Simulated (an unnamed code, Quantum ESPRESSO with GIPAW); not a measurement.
# CaAlF5: reducing one 43Ca shielding tensor by hand

A GIPAW calculation (PBEsol, plane-wave PAW, Quantum ESPRESSO with GIPAW in a patched development version; no macroscopic shape term) gives this shielding tensor, in ppm and Cartesian axes, for one Ca site of CaAlF5 (atom 1; CaF7; site symmetry 2):

```
   1159.60        0.00       14.70
      0.00     1104.13        0.00
     14.85        0.00     1132.48
```

The cell is the C2/c form of a database entry, atoms relaxed, static and at 0 K.

To turn shieldings into shifts, lines fitted to measured solids are used. 43Ca: δ = (1116 − σ) / 1.218, zero at aqueous Ca2+, fitted to 5 measured values, from CaCl2, CaCrO4, Ca(OH)2, CaSO4·2H2O and CaO, with a scatter of 6.0 ppm r.m.s., with σ taken with the shape term of a sphere (7.4 ppm here). Kinds of site that fitted badly were split off after the misses were seen, so the scatter is that of the points kept.

**Task.** Find the isotropic shielding, the principal values, span and skew, and the reduced anisotropy and asymmetry, and turn them into shifts.

1. The isotropic value is a third of the trace: (1159.60 + 1104.13 + 1132.48) / 3 = 1132.1 ppm.

2. Line positions depend to first order on the symmetric part alone, (σ + σᵀ)/2, which here differs from the tensor by rounding at most. Less the isotropic value it is

```
     27.53        0.00       14.77
      0.00      -27.94        0.00
     14.77        0.00        0.41
```

3. For this traceless matrix D, let p = tr(D²)/6 = 329.2 and q = det(D)/2 = 2892. With φ = arccos(q / p^(3/2)) / 3 = 20.35°, the eigenvalues are 2√p cos(φ + 120°·m): 34.0, -6.1 and -27.9. So σ11 = 1104.1, σ22 = 1126.0 and σ33 = 1166.1 ppm.

4. Span Ω = σ33 − σ11 = 62.0 ppm. Skew κ = 3(σ_iso − σ22)/Ω = 0.29.

5. In the Haeberlen order, zz is the value farthest from σ_iso (1166.1), yy the nearest (1126.0). The reduced anisotropy is σ_zz − σ_iso = 34.0 ppm and η = (σ_yy − σ_xx)/(σ_zz − σ_iso) = 0.64.

6. On the shift scale δ = (1116 − σ − 7.4) / 1.218: δ_iso = -19.2 ppm, δ11 = 3.7, δ22 = -14.2, δ33 = -47.2 ppm. From the shielding alone, a static powder pattern of a rigid site has its edges at δ11 and δ33 and its peak at δ22; the quadrupolar coupling of this nucleus reshapes it and can swamp it. The line's scatter, 6.0 ppm, is the least error to expect on δ_iso. The slope was fitted to isotropic values, so its use on principal values is an assumption. The sphere's term is a rough estimate taken as isotropic; its anisotropy can move the principal values by a few ppm, most in hexagonal and trigonal cells, where this build's susceptibility is unreliable.

Wall times in the study that this comes from, which may hold more runs than are used here (PBEsol, CaAlF5, 14 atoms, k-mesh 3×3×2, cutoff 55 Ry), all on 4 MPI ranks of Arm Neoverse V1, shared host:

| program | run | wall time |
| --- | --- | --- |
| Quantum ESPRESSO's pw.x | SCF | 67 s |
| Quantum ESPRESSO's gipaw.x | NMR shieldings | 10 min |

Each time is that of one step. Some steps read the files of earlier runs, which need not all be listed here.

[Banner, clock, file and message-heading lines were taken out of the pw.x and gipaw.x logs.]

[Logs are printed without paths, hosts, clocks, repeated set-up lines and the standing remarks that a program may print on its own settings, such as how far it seeks lower states.]

[Hosts, paths, dates, database ids (printed as entryN), source tags and the programs' standing remarks are cut or masked in the printed files.]

[This study's Quantum ESPRESSO runs used a patched development version (8.0dev).]
